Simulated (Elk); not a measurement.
## RbCl (Pm-3m): optical spectra by all-electron TDDFT kernels and BSE

Wanted: ε₂ and ε(0) of RbCl (Pm-3m) at five levels, with cost.

Main program and level: Elk 11.2.3 (patched build); LDA with a scissors shift, linear response and BSE, all-electron APW+lo.

Most raw output is cut from this account.

## 1. The structure

The structure is cubic, space group Pm-3m (No. 221). The conventional cell has a = 3.936 Å, b = 3.936 Å, c = 3.936 Å, α = 90.00°, β = 90.00°, γ = 90.00°. Nearest to Rb lie 8 Cl at 3.41 Å. Cl has 8 Rb at 3.41 Å nearest. Farther neighbours and most contacts between anions are not listed.

The cell and positions are those that the Materials Project relaxed with its own functionals (PBE, PBE+U or r2SCAN), kept fixed. This is not the form that RbCl usually takes at ambient conditions.

## 2. Ground state

elk.in

```
tasks
  0

xctype
  3

rgkmax
  7.0

gmaxvr
  14.0

lmaxo
  7

lorbcnd
  .true.

tshift
  .false.

ngridk
  6 6 6

swidth
  0.0005

maxscl
  80

sppath
  './'

avec
  7.4379062985 0.0000000000 0.0000000000
  0.0000000000 7.4379062985 0.0000000000
  0.0000000000 0.0000000000 7.4379062985

atoms
  2
  'Rb.in'
  1
  0.0000000000 0.0000000000 0.0000000000
  'Cl.in'
  1
  0.5000000000 0.5000000000 0.5000000000
```

Launch:

```bash
$ OMP_NUM_THREADS=8 elk > log
```

Elapsed: 3.6 s, on 8 threads of Intel Xeon Platinum 8488C (Sapphire Rapids), shared host; peak memory 0.12 GiB; 12 s of CPU time.

Gap 4.53 eV, least direct gap 4.62 eV on this mesh.

## 3. TB09 potential

The TB09 potential is fitted to give wider gaps than a GGA at the cost of a density functional; the difference of the two least direct gaps sets the scissors shift.

Changes to elk.in since step 2:

```diff
@@ -4,3 +4,3 @@
 xctype
-  3
+  100 208 12
 
@@ -28,3 +28,12 @@
 maxscl
-  80
+  35
+
+mixtype
+  3
+
+epspot
+  1.e-5
+
+epsengy
+  1.0
```

Launch:

```bash
$ OMP_NUM_THREADS=8 elk > log
```

Wall time 20 s (8 threads); peak memory 0.19 GiB.

Gap 7.39 eV, least direct gap 7.45 eV on this mesh. The potential's own target was not met, but the gap had settled. The shift taken is 2.829 eV.

## 4. Shifted mesh for spectra

Spectra converge faster on a mesh shifted off the symmetry points, so the states are solved again there.

Changes to elk.in since step 3:

```diff
@@ -4,3 +4,3 @@
 xctype
-  100 208 12
+  3
 
@@ -22,3 +22,3 @@
 ngridk
-  6 6 6
+  4 4 4
 
@@ -28,12 +28,9 @@
 maxscl
-  35
+  80
 
-mixtype
-  3
+vkloff
+  0.05 0.15 0.25
 
-epspot
-  1.e-5
-
-epsengy
-  1.0
+nempty
+  10
```

Launch:

```bash
$ OMP_NUM_THREADS=8 elk > log
```

The job ended after 5.9 s (8 threads; peak memory 0.14 GiB).

Gap 4.69 eV, least direct gap 4.78 eV on this mesh.

## 5. Independent particles

The simplest spectrum: a sum over transitions, no local fields.

Changes to elk.in since step 4:

```diff
@@ -1,3 +1,4 @@
 tasks
-  0
+  120
+  121
 
@@ -24,8 +25,2 @@
 
-swidth
-  0.0005
-
-maxscl
-  80
-
 vkloff
@@ -35,2 +30,20 @@
   10
+
+swidth
+  0.00551
+
+scissor
+  0.10398
+
+gmaxrf
+  2.5
+
+wplot
+  329 100 0
+  0.0 0.6046
+
+optcomp
+  1 1
+  2 2
+  3 3
```

Launch:

```bash
$ OMP_NUM_THREADS=8 elk > log
```

Wall time 0.97 s (8 threads); peak memory 0.11 GiB; 3.6 s of CPU time.

ε(0) = 2.49, tallest peak 4.03 at 10.10 eV.

## 6. RPA with local fields

Local fields come in through the Hartree kernel.

Changes to elk.in since step 5:

```diff
@@ -1,4 +1,3 @@
 tasks
-  120
-  121
+  320
 
@@ -38,3 +37,3 @@
 gmaxrf
-  2.5
+  1.5
 
@@ -48,2 +47,5 @@
   3 3
+
+fxctype
+  1
```

Launch:

```bash
$ OMP_NUM_THREADS=8 elk > log
```

The job ended after 2.5 s (8 threads; peak memory 0.12 GiB; 15 s of CPU time).

ε(0) = 2.23, tallest peak 3.00 at 10.15 eV.

## 7. Bootstrap kernel

The bootstrap kernel is long-ranged and tied to the screening, and can bind an exciton.

Changes to elk.in since step 6:

```diff
@@ -49,3 +49,3 @@
 fxctype
-  1
+  210
```

Launch:

```bash
$ OMP_NUM_THREADS=8 elk > log
```

Elapsed: 3 s, on 8 threads; peak memory 0.12 GiB.

ε(0) = 2.66, tallest peak 6.25 at 9.25 eV.

## 8. Adiabatic LDA kernel

A local kernel lacks the 1/q² term that binds excitons in a solid.

Changes to elk.in since step 7:

```diff
@@ -49,3 +49,3 @@
 fxctype
-  210
+  3
```

Launch:

```bash
$ OMP_NUM_THREADS=8 elk > log
```

Run time: 3 s. Hardware: 8 threads; peak memory 0.12 GiB; 16 s of CPU time.

ε(0) = 2.34, tallest peak 3.32 at 10.15 eV.

## 9. Inverse dielectric matrix

The static inverse dielectric matrix screens the electron-hole attraction in the next steps.

Changes to elk.in since step 8:

```diff
@@ -1,3 +1,3 @@
 tasks
-  320
+  180
 
@@ -37,3 +37,3 @@
 gmaxrf
-  1.5
+  2.5
 
@@ -47,5 +47,2 @@
   3 3
-
-fxctype
-  3
```

Launch:

```bash
$ OMP_NUM_THREADS=8 elk > log
```

Run time: 29 s. Hardware: 8 threads; peak memory 0.11 GiB.

## 10. BSE

Light makes an electron and a hole together. The Bethe-Salpeter equation adds their screened attraction and their exchange, in a window of bands around the gap.

Changes to elk.in since step 9:

```diff
@@ -1,3 +1,5 @@
 tasks
-  180
+  185
+  186
+  187
 
@@ -48,2 +50,8 @@
 
+nvbse
+  3
+
+ncbse
+  3
+
 sppath
```

Launch:

```bash
$ OMP_NUM_THREADS=8 elk > log
```

The job ended after 18 s (8 threads; peak memory 0.15 GiB; 2.1 min of CPU time).

ε(0) = 1.90, tallest peak 4.49 at 8.45 eV; lowest state 6.439 eV.

The ε₂, BSE has structure finer than the step of the table below, so its rows give means over 0.5 eV, whole bins alone (the curve runs from 0 to 16.4 eV). Peaks (eV: height): 6.45: 4.14, 7.35: 3.73, 8.45: 4.49.

Broadening 0.15 eV; scissors 2.83 eV from TB09; shifted mesh; transition window only; mean of xx, yy and zz. Limits: finite bands, cutoff and mesh; coarse k mesh; exciton not shown settled in the k mesh. The ε₂, BSE by photon energy; means over each step:

```csv
photon energy (eV),"ε₂, BSE"
0.5,0.00225
1.0,0.00463
1.5,0.00728
2.0,0.0104
2.5,0.0142
3.0,0.0192
3.5,0.0262
4.0,0.0365
4.5,0.0535
5.0,0.0860
5.5,0.168
6.0,0.611
6.5,2.80
7.0,1.91
7.5,3.46
8.0,2.57
8.5,3.33
9.0,1.53
9.5,1.34
10.0,1.55
10.5,1.30
11.0,0.673
11.5,0.579
12.0,0.267
12.5,0.105
13.0,0.0437
13.5,0.0291
14.0,0.0217
14.5,0.0170
15.0,0.0138
15.5,0.0114
16.0,0.00966
```

## 11. BSE, triplet (no exchange term)

Changes to elk.in since step 10:

```diff
@@ -56,2 +56,5 @@
 
+hxbse
+  .false.
+
 sppath
```

Launch:

```bash
$ OMP_NUM_THREADS=8 elk > log
```

It took 13 s on 8 threads; peak memory 0.15 GiB; 98 s of CPU time.

The lowest triplet lies at 6.359 eV; without spin-orbit coupling triplets are dark, so no spectrum is read.

## 12. BSE, no direct term

Changes to elk.in since step 11:

```diff
@@ -56,3 +56,3 @@
 
-hxbse
+hdbse
   .false.
```

Launch:

```bash
$ OMP_NUM_THREADS=8 elk > log
```

Wall time 5.9 s (8 threads); peak memory 0.15 GiB; 29 s of CPU time.

ε(0) = 1.68, tallest peak 3.31 at 11.45 eV; lowest state 7.615 eV.

## 13. BSE, fewer transitions

Changes to elk.in since step 12:

```diff
@@ -51,9 +51,6 @@
 nvbse
-  3
+  2
 
 ncbse
-  3
-
-hdbse
-  .false.
+  2
```

Launch:

```bash
$ OMP_NUM_THREADS=8 elk > log
```

The job ended after 13 s (8 threads; peak memory 0.14 GiB; 78 s of CPU time).

ε(0) = 1.62, tallest peak 3.30 at 7.40 eV; lowest state 6.502 eV.

## 14. BSE, beyond Tamm-Dancoff

Changes to elk.in since step 13:

```diff
@@ -51,6 +51,9 @@
 nvbse
-  2
+  3
 
 ncbse
-  2
+  3
+
+bsefull
+  .true.
```

Launch:

```bash
$ OMP_NUM_THREADS=8 elk > log
```

Wall time 32 s (8 threads); peak memory 0.18 GiB.

ε(0) = 1.90, tallest peak 4.53 at 8.45 eV; lowest state 6.439 eV.

## 15. BSE, more valence bands than there are

Changes to elk.in since step 14:

```diff
@@ -51,3 +51,3 @@
 nvbse
-  3
+  200
 
@@ -55,5 +55,2 @@
   3
-
-bsefull
-  .true.
```

Launch:

```bash
$ OMP_NUM_THREADS=8 elk > log
```

Wall time 0.32 s (8 threads); peak memory 0.07 GiB.

The run stopped with an error after 0.32 s.

The program's words: Error(genidxbse): not enough valence states, reduce nvbse

The fault put into this input: more valence bands than there are.

## 16. The spectra together

All on the shifted 4×4×4 mesh, broadened by 0.15 eV. Times are wall times on 8 threads of Intel Xeon Platinum 8488C (Sapphire Rapids), shared host, good to a factor of about two. BSE times leave out the screening step.

```csv
level,ε(0),tallest peak (eV),height,lowest state (eV),binding (eV),time
independent particles,2.49,10.10,4.03,-,-,0.97 s
RPA with local fields,2.23,10.15,3.00,-,-,2.5 s
bootstrap kernel,2.66,9.25,6.25,-,-,3 s
adiabatic LDA kernel,2.34,10.15,3.32,-,-,3 s
BSE,1.90,8.45,4.49,6.439,1.167,18 s
"BSE, triplet (no exchange term)",-,-,-,6.359,1.248,13 s
"BSE, no direct term",1.68,11.45,3.31,7.615,-0.008,5.9 s
"BSE, fewer transitions",1.62,7.40,3.30,6.502,1.105,13 s
"BSE, beyond Tamm-Dancoff",1.90,8.45,4.53,6.439,1.168,32 s
```

## 17. What came out

```yaml
lda_gap: 4.53 eV
tb09_gap: 7.39 eV (loop not fully converged; the shift rests on it)
lowest_exciton_bse: 6.44 eV (not settled in the k mesh)
kernel_nearest_to_bse: bootstrap kernel
```

Judged by the weight under ε₂ up to 1 eV above the direct gap, bootstrap kernel comes nearest to BSE (38 % of it); the others hold 12 % (independent particles), 11 % (adiabatic LDA kernel) and 11 % (RPA with local fields). BSE puts the lowest exciton at 6.44 eV, 1.17 eV under the least direct gap on this mesh; one mesh cell's Coulomb term is 1.16 eV, so the binding is not shown settled. Local fields lower ε(0) from 2.49 to 2.23. BSE gives 1.90 from its narrow window of bands, against 1.68 without the direct term. No kernel puts its tallest peak under the direct gap; smaller peaks under it are not judged by this test. The variant «triplet (no exchange term)» moves the lowest state by −0.080 eV. The variant «no direct term» moves the lowest state by +1.175 eV. The variant «fewer transitions» moves the lowest state by +0.062 eV. The variant «beyond Tamm-Dancoff» moves the lowest state by under 1 meV. The mesh is coarse and the basis for empty states light, so peak shapes are jagged and only trends between levels carry over. The shifted mesh breaks the symmetry, so axes that should agree can differ.

[Paths, hosts, dates, memory and timing lines, banners, echoed tables and standing remarks are left out of the program output.]

[Logs are printed without paths, hosts, clocks, repeated set-up lines and the standing remarks that a program may print on its own settings, such as how far it seeks lower states.]

[Runs of the session that timed out or met a known fault of the program may be left out.]

[Hosts, paths, dates, database ids (printed as entryN), source tags and the programs' standing remarks are cut or masked in the printed files.]
